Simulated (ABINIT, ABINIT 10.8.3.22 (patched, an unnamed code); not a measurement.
# BN (R3m): one start, several treatments of the self-energy

How much does the gap of BN (R3m) depend on the approximation to the self-energy?

Main program and level: ABINIT 10.8.3.22 (patched build); LDA and many-body steps on it, plane waves.

### Step 1. The structure

Symmetry: R3m, No. 160, trigonal system. Conventional cell: a = 2.502 Å, b = 2.502 Å, c = 10.119 Å, α = 90.00°, β = 90.00°, γ = 120.00°. Nearest to B lie 3 N at 1.44 Å. Nearest to N lie 3 B at 1.44 Å. Farther neighbours and most contacts between anions are not listed.

As a file:

```cif
data_structure
_symmetry_space_group_name_H-M 'R3m:H'
_symmetry_Int_Tables_number 160
_cell_length_a 2.5022
_cell_length_b 2.5022
_cell_length_c 10.1188
_cell_angle_alpha 90.000
_cell_angle_beta 90.000
_cell_angle_gamma 120.000
_cell_volume 54.87
loop_
_atom_site_label
_atom_site_type_symbol
_atom_site_symmetry_multiplicity
_atom_site_Wyckoff_symbol
_atom_site_fract_x
_atom_site_fract_y
_atom_site_fract_z
_atom_site_occupancy
B1 B 3 a 0.00000 0.00000 0.00033 1
N1 N 3 a 0.66667 0.33333 0.00057 1
```

The cell and positions are those that the Materials Project relaxed with its own functionals (PBE, PBE+U or r2SCAN), kept fixed. This is not the form that BN usually takes at ambient conditions.

### Step 2. Empty states on the mesh, 6×6×6 mesh, 37 bands

This step: ABINIT 10.8.3.22 (patched build); DFT, LDA, plane waves, norm-conserving pseudopotentials.

The sums over transitions need many empty states on a uniform mesh; this step solves for them.

File run.abi:

```
acell 3*1.0 Angstrom
rprim 
  1.251121783212 0.722335498301 3.372934403305
  -1.251121783212 0.722335498301 3.372934403305
  -0.000000000000 -1.444670996678 3.372934403289
ntypat 2
znucl 5 7
natom 2
typat 1 2
xred 
  0.999671200000 0.999671200000 0.999671200000
  0.332761800000 0.332761800000 0.332761800000
pp_dirpath "pseudos"
pseudos "B.upf, N.upf"
ecut 36
ngkpt 6 6 6
nshiftk 1
shiftk 0 0 0
kptopt 1
chksymbreak 0
iscf -2
irdden 1
istwfk *1
nband 37
nbdbuf 4
tolwfr 1e-09
nstep 60
prtvol 0
indata_prefix "in"
outdata_prefix "out"
tmpdata_prefix "tmp"
```

On the command line:

```console
abinit run.abi > log
```

Numbers of over 12 decimals in the logs are rounded to 6 here.

What it wrote:

```text
.Version 10.8.3.22 of ABINIT. v10.8.2 released Aug 2026.

 Symmetries : space group R3 m (#160); Bravais hR (rhombohedral)
[... echo of the input left out ...]
== DATASET  1 ==================================================================
-   mpi_nproc: 1, omp_nthreads: -1 (-1 if OMP is not activated)

--- !DatasetInfo
iteration_state: {dtset: 1, }
dimensions: {natom: 2, nkpt: 32, mband: 37, nsppol: 1, nspinor: 1, nspden: 1, mpw: 1289, }
cutoff_energies: {ecut:  36.0, pawecutdg:  -1.0, }
[...]
1.55141    1.61221    1.61221    1.64861    1.70875    1.70875    1.86646    1.94488
   1.94488    2.17092    2.18200    2.18200    2.24248    2.32036    2.32036    2.83445
   2.83445    2.91807    3.03925    3.13722    3.25098
 prteigrs : prtvol=0 or 1, do not print more k-points.

== END DATASET(S) ==============================================================
================================================================================

 -outvars: echo values of variables after computation  --------
            nband          37
             nkpt          32
          spgroup         160
 [... the other variables as echoed above ...]

 Calculation completed.
```

Run time: 35 s. Hardware: 1 MPI rank of Arm Neoverse V1, shared host; peak memory 0.08 GiB.

Numbers from this step:

```
gap                                                           : 4.132 eV
k of the valence top                                          : -0.3333, 0.3333, 0
k of the conduction bottom                                    : 0.5, 0.5, 0
least direct gap                                              : 4.588 eV
k points computed                                             : 32
lowest point of the top converged band, above the valence top : 68.0565 eV
```

On this mesh the gap is 4.132 eV.

The density comes from a self-consistent run that is not shown.

### Step 3. Screening, 6×6×6 mesh, 16 bands, screening to 114.3 eV

The RPA dielectric matrix is built and inverted for each q.

This step: RPA screening on LDA, plane waves, norm-conserving pseudopotentials.

run.abi, as its differences from that of step 2:

```diff
@@ -20,10 +20,11 @@
 chksymbreak 0
-iscf -2
-irdden 1
 istwfk *1
-nband 37
-nbdbuf 4
-tolwfr 1e-09
-nstep 60
-prtvol 0
+occopt 1
+irdwfk 1
+optdriver 3
+nband 16
+ecuteps 4.2
+inclvkb 2
+awtr 1
+symchi 1
 indata_prefix "in"
```

On the command line:

```console
abinit run.abi > log
```

What it wrote:

```text
.Version 10.8.3.22 of ABINIT. v10.8.2 released Aug 2026.

 Symmetries : space group R3 m (#160); Bravais hR (rhombohedral)
[... echo of the input left out ...]
== DATASET  1 ==================================================================
-   mpi_nproc: 1, omp_nthreads: -1 (-1 if OMP is not activated)

--- !DatasetInfo
iteration_state: {dtset: 1, }
dimensions: {natom: 2, nkpt: 32, mband: 16, nsppol: 1, nspinor: 1, nspden: 1, mpw: 1289, }
cutoff_energies: {ecut:  36.0, pawecutdg:  -1.0, }
electrons: {nelect:   8.00000000E+00, charge:   0.00000000E+00, occopt:   1.00000000E+00, tsmear:   1.00000000E-02, }

 SCREENING: Calculation of the susceptibility and dielectric matrices

 Based on a program developped by R.W. Godby, V. Olevano, G. Onida, and L. Reining.
 Incorporated in ABINIT by V. Olevano, G.-M. Rignanese, and M. Torrent.
.Using double precision arithmetic ; gwpc =  8

[... cell and pseudopotentials left out ...]
--------------------------------------------------------------------------------

 ==== K-mesh for the wavefunctions ====
 Number of points in the irreducible wedge :    32
[... list of points left out ...]
 Together with  6 symmetry operations and time-reversal symmetry
 yields   216 points in the full Brillouin Zone.

 ==== Q-mesh for the screening function ====
 Number of points in the irreducible wedge :    32
[... list of points left out ...]
 Together with  6 symmetry operations and time-reversal symmetry
 yields   216 points in the full Brillouin Zone.

 setmesh: FFT mesh size selected  =    25x   25x   25
          total number of points  =        15625

 vcoul_init : cutoff-mode = AUXILIARY_FUNCTION
 q-points for optical limit:   1
     1)      0.000010    0.000020    0.000030

- screening: taking advantage of time-reversal symmetry
- Maximum band index for partially occupied states nbvw = 4
- Remaining bands to be divided among processors   nbcw = 12
- Number of bands treated by each node ~12

 Number of electrons calculated from density =    8.0000; Expected =    8.0000
 average of density, n =  0.064818
 r_s =    1.5443
 omega_plasma =   24.5586 [eV]

 calculating chi0 at frequencies [eV] :
  1    0.000000E+00    0.000000E+00
  2    0.000000E+00    2.455859E+01

--------------------------------------------------------------------------------
  q-point number  1        q = ( 0.000000, 0.000000, 0.000000) [r.l.u.]
--------------------------------------------------------------------------------
[... chi0 elements left out ...]
 For q-point:  0.000010 0.000020 0.000030
  dielectric constant =   3.8726
  dielectric constant without local fields =   4.2028

  Average fulfillment of the sum rule on Im[epsilon] for q-point    1 :     34.86  [%]
[... wings left out ...]
  q-point number  2        q = ( 0.166667, 0.000000, 0.000000) [r.l.u.]
--------------------------------------------------------------------------------
[... chi0 elements left out ...]
  Average fulfillment of the sum rule on Im[epsilon] for q-point    2 :     73.99  [%]

 [... 30 further q-points ...]
```

Elapsed: 41 s, on 1 MPI rank; peak memory 0.2 GiB.

This step gave:

```yaml
eps_infinity_with_local_fields_on_this_mesh_along_the_program_s_q_direction: 3.873
the_same_without_local_fields: 4.203
plasma_frequency: 24.56 eV
plane_waves_in_the_screening_matrix: 53
```

Local fields lower ε∞ by 8 %.

### Step 4. G0W0, Godby-Needs plasmon pole

The self-energy is evaluated for the states that the input lists, and the levels follow from it, in one-shot runs by the linearised quasiparticle equation.

This step: G0W0 on LDA, plane waves, norm-conserving pseudopotentials.

run.abi, as its differences from that of step 3:

```diff
@@ -23,8 +23,19 @@
 irdwfk 1
-optdriver 3
+optdriver 4
 nband 16
+gwcalctyp 0
+ecutsigx 36
+symsigma 1
+nkptgw 3
+kptgw 
+  -0.3333333333 0.3333333333 0.0000000000
+  0.5000000000 0.5000000000 0.0000000000
+  0.0000000000 0.0000000000 0.0000000000
+bdgw 
+  3 6
+  3 6
+  3 7
 ecuteps 4.2
-inclvkb 2
-awtr 1
-symchi 1
+irdscr 1
+ppmodel 1
 indata_prefix "in"
```

On the command line:

```console
abinit run.abi > log
```

What it wrote:

```text
.Version 10.8.3.22 of ABINIT. v10.8.2 released Aug 2026.

 Symmetries : space group R3 m (#160); Bravais hR (rhombohedral)
[... echo of the input left out ...]
== DATASET  1 ==================================================================
-   mpi_nproc: 1, omp_nthreads: -1 (-1 if OMP is not activated)

--- !DatasetInfo
iteration_state: {dtset: 1, }
dimensions: {natom: 2, nkpt: 32, mband: 16, nsppol: 1, nspinor: 1, nspden: 1, mpw: 1289, }
cutoff_energies: {ecut:  36.0, pawecutdg:  -1.0, }
electrons: {nelect:   8.00000000E+00, charge:   0.00000000E+00, occopt:   1.00000000E+00, tsmear:   1.00000000E-02, }

 SIGMA: Calculation of the GW corrections

 Based on a program developped by R.W. Godby, V. Olevano, G. Onida, and L. Reining.
 Incorporated in ABINIT by V. Olevano, G.-M. Rignanese, and M. Torrent.
.Using double precision arithmetic ; gwpc =  8

[... cell and pseudopotentials left out ...]
--------------------------------------------------------------------------------

 ==== K-mesh for the wavefunctions ====
 Number of points in the irreducible wedge :    32
[... list of points left out ...]
 Together with  6 symmetry operations and time-reversal symmetry
 yields   216 points in the full Brillouin Zone.

 ==== Q-mesh for screening function ====
 Number of points in the irreducible wedge :    32
[... list of points left out ...]
 Together with  6 symmetry operations and time-reversal symmetry
 yields   216 points in the full Brillouin Zone.

 vcoul_init : cutoff-mode = AUXILIARY_FUNCTION
 q-points for optical limit:   1
     1)      0.000010    0.000020    0.000030
 setmesh: FFT mesh size selected  =    40x   40x   40
          total number of points  =        64000

 Number of electrons calculated from density =    8.0000; Expected =    8.0000
 average of density, n =  0.064818
 r_s =    1.5443
 omega_plasma =   24.5586 [eV]

 === KS Band Gaps ===
  >>>> For spin  1
   Minimum direct gap =   4.5877 [eV], located at k-point      :  -0.3333  0.3333  0.0000
   Fundamental gap    =   4.1319 [eV], Top of valence bands at :  -0.3333  0.3333  0.0000
                                       Bottom of conduction at :   0.5000  0.5000  0.0000
 SIGMA fundamental parameters:
 PLASMON POLE MODEL  1
 number of plane-waves for SigmaX                 1259
 number of plane-waves for SigmaC and W             53
 number of plane-waves for wavefunctions          1259
 number of bands                                    16
 number of independent spin polarizations            1
 number of spinorial components                      1
 number of k-points in IBZ                          32
 number of q-points in IBZ                          32
 number of symmetry operations                       6
 number of k-points in BZ                          216
 number of q-points in BZ                          216
 number of frequencies for dSigma/dE                 9
 frequency step for dSigma/dE [eV]                0.25
 number of omega for Sigma on real axis              0
 max omega for Sigma on real axis  [eV]           0.00
 zcut for avoiding poles [eV]                     0.10

 EPSILON^-1 parameters (SCR file):
 dimension of the eps^-1 matrix on file             53
 dimension of the eps^-1 matrix used                53
 number of plane-waves for wavefunctions          1259
 number of bands                                    16
 number of q-points in IBZ                          32
 number of frequencies                               2
 number of real frequencies                          1
 number of imag frequencies                          1

 matrix elements of self-energy operator (all in [eV])

 Perturbative Calculation

--- !SelfEnergy_ee
iteration_state: {dtset: 1, }
kpoint     : [  -0.333,    0.333,    0.000, ]
spin       : 1
KS_gap     :    4.588
QP_gap     :    6.328
Delta_QP_KS:    1.740
data: !SigmaeeData |
     Band     E0 <VxcDFT>   SigX SigC(E0)      Z dSigC/dE  Sig(E)    E-E0       E
        3  -4.648 -15.963 -22.788   5.109   0.776  -0.289 -17.294  -1.331  -5.979
        4   2.395 -16.410 -19.886   3.147   0.806  -0.241 -16.675  -0.266   2.129
        5   6.983 -11.164  -5.695  -3.694   0.831  -0.204  -9.689   1.474   8.457
        6  14.468  -9.591  -3.736  -4.024   0.839  -0.192  -8.055   1.536  16.004

--- !SelfEnergy_ee
iteration_state: {dtset: 1, }
kpoint     : [   0.500,    0.500,    0.000, ]
spin       : 1
KS_gap     :    5.326
QP_gap     :    7.204
Delta_QP_KS:    1.878
data: !SigmaeeData |
     Band     E0 <VxcDFT>   SigX SigC(E0)      Z dSigC/dE  Sig(E)    E-E0       E
        3  -1.762 -17.243 -22.808   4.590   0.796  -0.256 -18.019  -0.776  -2.538
        4   1.201 -15.176 -19.036   3.254   0.805  -0.242 -15.664  -0.488   0.713
[...]
--- !SelfEnergy_ee
iteration_state: {dtset: 1, }
kpoint     : [   0.000,    0.000,    0.000, ]
spin       : 1
KS_gap     :    6.183
QP_gap     :    7.653
Delta_QP_KS:    1.470
data: !SigmaeeData |
     Band     E0 <VxcDFT>   SigX SigC(E0)      Z dSigC/dE  Sig(E)    E-E0       E
[...]
5   7.279  -8.999  -4.376  -3.485   0.852  -0.173  -8.029   0.971   8.249
        6  14.067 -14.384  -7.395  -3.878   0.835  -0.198 -11.787   2.597  16.664
        7  14.067 -14.384  -7.395  -3.878   0.835  -0.198 -11.787   2.597  16.664

== END DATASET(S) ==============================================================
================================================================================

 -outvars: echo values of variables after computation  --------
           etotal      0.0000000000E+00
            nband          16
             nkpt          32
          spgroup         160
 [... the other variables as echoed above ...]

 Calculation completed.
```

The job ended after 8.5 s (1 MPI rank; peak memory 0.26 GiB).

This step gave:

- G0W0 gap on the points computed: 5.788 eV
- starting gap on the mesh: 4.132 eV
- k of the valence top: -0.3333, 0.3333, 0
- k of the conduction bottom: 0.5, 0.5, 0
- Z at the valence top: 0.806
- Z at the conduction bottom: 0.838
- least direct G0W0 gap on the computed points: 6.328 eV

The gap on the mesh goes from 4.13 eV to 5.79 eV, a correction of +1.66 eV.

### Step 5. G0W0, von der Linden-Horsch plasmon pole

run.abi, as its differences from that of step 4:

```diff
@@ -39,3 +39,3 @@
 irdscr 1
-ppmodel 1
+ppmodel 3
 indata_prefix "in"
```

On the command line:

```console
abinit run.abi > log
```

What it wrote:

```text
.Version 10.8.3.22 of ABINIT. v10.8.2 released Aug 2026.

 Symmetries : space group R3 m (#160); Bravais hR (rhombohedral)
[... echo of the input left out ...]
== DATASET  1 ==================================================================
-   mpi_nproc: 1, omp_nthreads: -1 (-1 if OMP is not activated)

--- !DatasetInfo
iteration_state: {dtset: 1, }
dimensions: {natom: 2, nkpt: 32, mband: 16, nsppol: 1, nspinor: 1, nspden: 1, mpw: 1289, }
cutoff_energies: {ecut:  36.0, pawecutdg:  -1.0, }
electrons: {nelect:   8.00000000E+00, charge:   0.00000000E+00, occopt:   1.00000000E+00, tsmear:   1.00000000E-02, }

 SIGMA: Calculation of the GW corrections

 Based on a program developped by R.W. Godby, V. Olevano, G. Onida, and L. Reining.
 Incorporated in ABINIT by V. Olevano, G.-M. Rignanese, and M. Torrent.
.Using double precision arithmetic ; gwpc =  8

[... cell and pseudopotentials left out ...]
--------------------------------------------------------------------------------

 ==== K-mesh for the wavefunctions ====
 Number of points in the irreducible wedge :    32
[... list of points left out ...]
 Together with  6 symmetry operations and time-reversal symmetry
 yields   216 points in the full Brillouin Zone.

 ==== Q-mesh for screening function ====
 Number of points in the irreducible wedge :    32
[... list of points left out ...]
 Together with  6 symmetry operations and time-reversal symmetry
 yields   216 points in the full Brillouin Zone.

 vcoul_init : cutoff-mode = AUXILIARY_FUNCTION
 q-points for optical limit:   1
     1)      0.000010    0.000020    0.000030
 setmesh: FFT mesh size selected  =    40x   40x   40
          total number of points  =        64000

 Number of electrons calculated from density =    8.0000; Expected =    8.0000
[...]
number of plane-waves for wavefunctions          1259
 number of bands                                    16
 number of q-points in IBZ                          32
 number of frequencies                               2
 number of real frequencies                          1
 number of imag frequencies                          1

 matrix elements of self-energy operator (all in [eV])

 Perturbative Calculation

--- !SelfEnergy_ee
iteration_state: {dtset: 1, }
kpoint     : [  -0.333,    0.333,    0.000, ]
spin       : 1
KS_gap     :    4.588
QP_gap     :    6.383
Delta_QP_KS:    1.796
data: !SigmaeeData |
     Band     E0 <VxcDFT>   SigX SigC(E0)      Z dSigC/dE  Sig(E)    E-E0       E
        3  -4.648 -15.963 -22.788   4.786   0.845  -0.184 -17.685  -1.723  -6.370
        4   2.395 -16.410 -19.886   3.012   0.855  -0.169 -16.807  -0.398   1.997
        5   6.983 -11.164  -5.695  -3.875   0.877  -0.141  -9.766   1.398   8.381
[...]
--- !SelfEnergy_ee
iteration_state: {dtset: 1, }
kpoint     : [   0.500,    0.500,    0.000, ]
spin       : 1
KS_gap     :    5.326
QP_gap     :    7.306
Delta_QP_KS:    1.981
data: !SigmaeeData |
     Band     E0 <VxcDFT>   SigX SigC(E0)      Z dSigC/dE  Sig(E)    E-E0       E
[...]
--- !SelfEnergy_ee
iteration_state: {dtset: 1, }
kpoint     : [   0.000,    0.000,    0.000, ]
spin       : 1
KS_gap     :    6.183
QP_gap     :    7.543
Delta_QP_KS:    1.360
data: !SigmaeeData |
     Band     E0 <VxcDFT>   SigX SigC(E0)      Z dSigC/dE  Sig(E)    E-E0       E
[...]
6  14.067 -14.384  -7.395  -3.899   0.878  -0.139 -11.672   2.712  16.779
        7  14.067 -14.384  -7.395  -3.899   0.878  -0.139 -11.672   2.712  16.779

== END DATASET(S) ==============================================================
================================================================================

 -outvars: echo values of variables after computation  --------
           etotal      0.0000000000E+00
            nband          16
             nkpt          32
          spgroup         160
 [... the other variables as echoed above ...]

 Calculation completed.
```

Elapsed: 7.2 s, on 1 MPI rank; peak memory 0.26 GiB.

Numbers from this step:

```yaml
g0w0_gap_on_the_points_computed: 5.816 eV
starting_gap_on_the_mesh: 4.132 eV
k_of_the_valence_top: -0.3333, 0.3333, 0
k_of_the_conduction_bottom: 0.5, 0.5, 0
z_at_the_valence_top: 0.855
z_at_the_conduction_bottom: 0.881
least_direct_g0w0_gap_on_the_computed_points: 6.384 eV
```

Against G0W0 in ABINIT (6×6×6 mesh, 16 bands, screening to 114.3 eV, Godby-Needs plasmon pole), the gap moves by +0.028 eV.

### Step 6. G0W0, Engel-Farid plasmon pole

run.abi, as its differences from that of step 5:

```diff
@@ -39,3 +39,3 @@
 irdscr 1
-ppmodel 3
+ppmodel 4
 indata_prefix "in"
```

On the command line:

```console
abinit run.abi > log
```

What it wrote:

```text
.Version 10.8.3.22 of ABINIT. v10.8.2 released Aug 2026.

 Symmetries : space group R3 m (#160); Bravais hR (rhombohedral)
[... echo of the input left out ...]
== DATASET  1 ==================================================================
-   mpi_nproc: 1, omp_nthreads: -1 (-1 if OMP is not activated)

--- !DatasetInfo
iteration_state: {dtset: 1, }
dimensions: {natom: 2, nkpt: 32, mband: 16, nsppol: 1, nspinor: 1, nspden: 1, mpw: 1289, }
cutoff_energies: {ecut:  36.0, pawecutdg:  -1.0, }
[...]
Band     E0 <VxcDFT>   SigX SigC(E0)      Z dSigC/dE  Sig(E)    E-E0       E
[...]
6  14.067 -14.384  -7.395  -3.852   0.851  -0.175 -11.714   2.670  16.736
        7  14.067 -14.384  -7.395  -3.852   0.851  -0.175 -11.714   2.670  16.736

== END DATASET(S) ==============================================================
================================================================================

 -outvars: echo values of variables after computation  --------
           etotal      0.0000000000E+00
            nband          16
             nkpt          32
          spgroup         160
 [... the other variables as echoed above ...]

 Calculation completed.
```

The job ended after 7.2 s (1 MPI rank; peak memory 0.26 GiB).

This step gave:

```
G0W0 gap on the points computed              : 5.81 eV
starting gap on the mesh                     : 4.132 eV
k of the valence top                         : -0.3333, 0.3333, 0
k of the conduction bottom                   : 0.5, 0.5, 0
least direct G0W0 gap on the computed points : 6.354 eV
```

Against G0W0 in ABINIT (6×6×6 mesh, 16 bands, screening to 114.3 eV, Godby-Needs plasmon pole), the gap moves by +0.022 eV.

[end of part 1 of 2]

[Paths, hosts, dates, memory and timing lines, banners, echoed tables and standing remarks are left out of the program output.]

[Logs are printed without paths, hosts, clocks, repeated set-up lines and the standing remarks that a program may print on its own settings, such as how far it seeks lower states.]

[Runs of the session that timed out or met a known fault of the program may be left out.]

[Hosts, paths, dates, database ids (printed as entryN), source tags and the programs' standing remarks are cut or masked in the printed files.]

[G0W0 gaps are taken among the corrected bands and points alone; a level outside them can change the order at an edge.]

[Where the unnamed code stands beside ABINIT at settings called matched, ABINIT's density can come from a denser mesh and the files from another edition; pairs whose starting gaps differed by over 0.03 eV were left out, so agreement reads better than it is.]
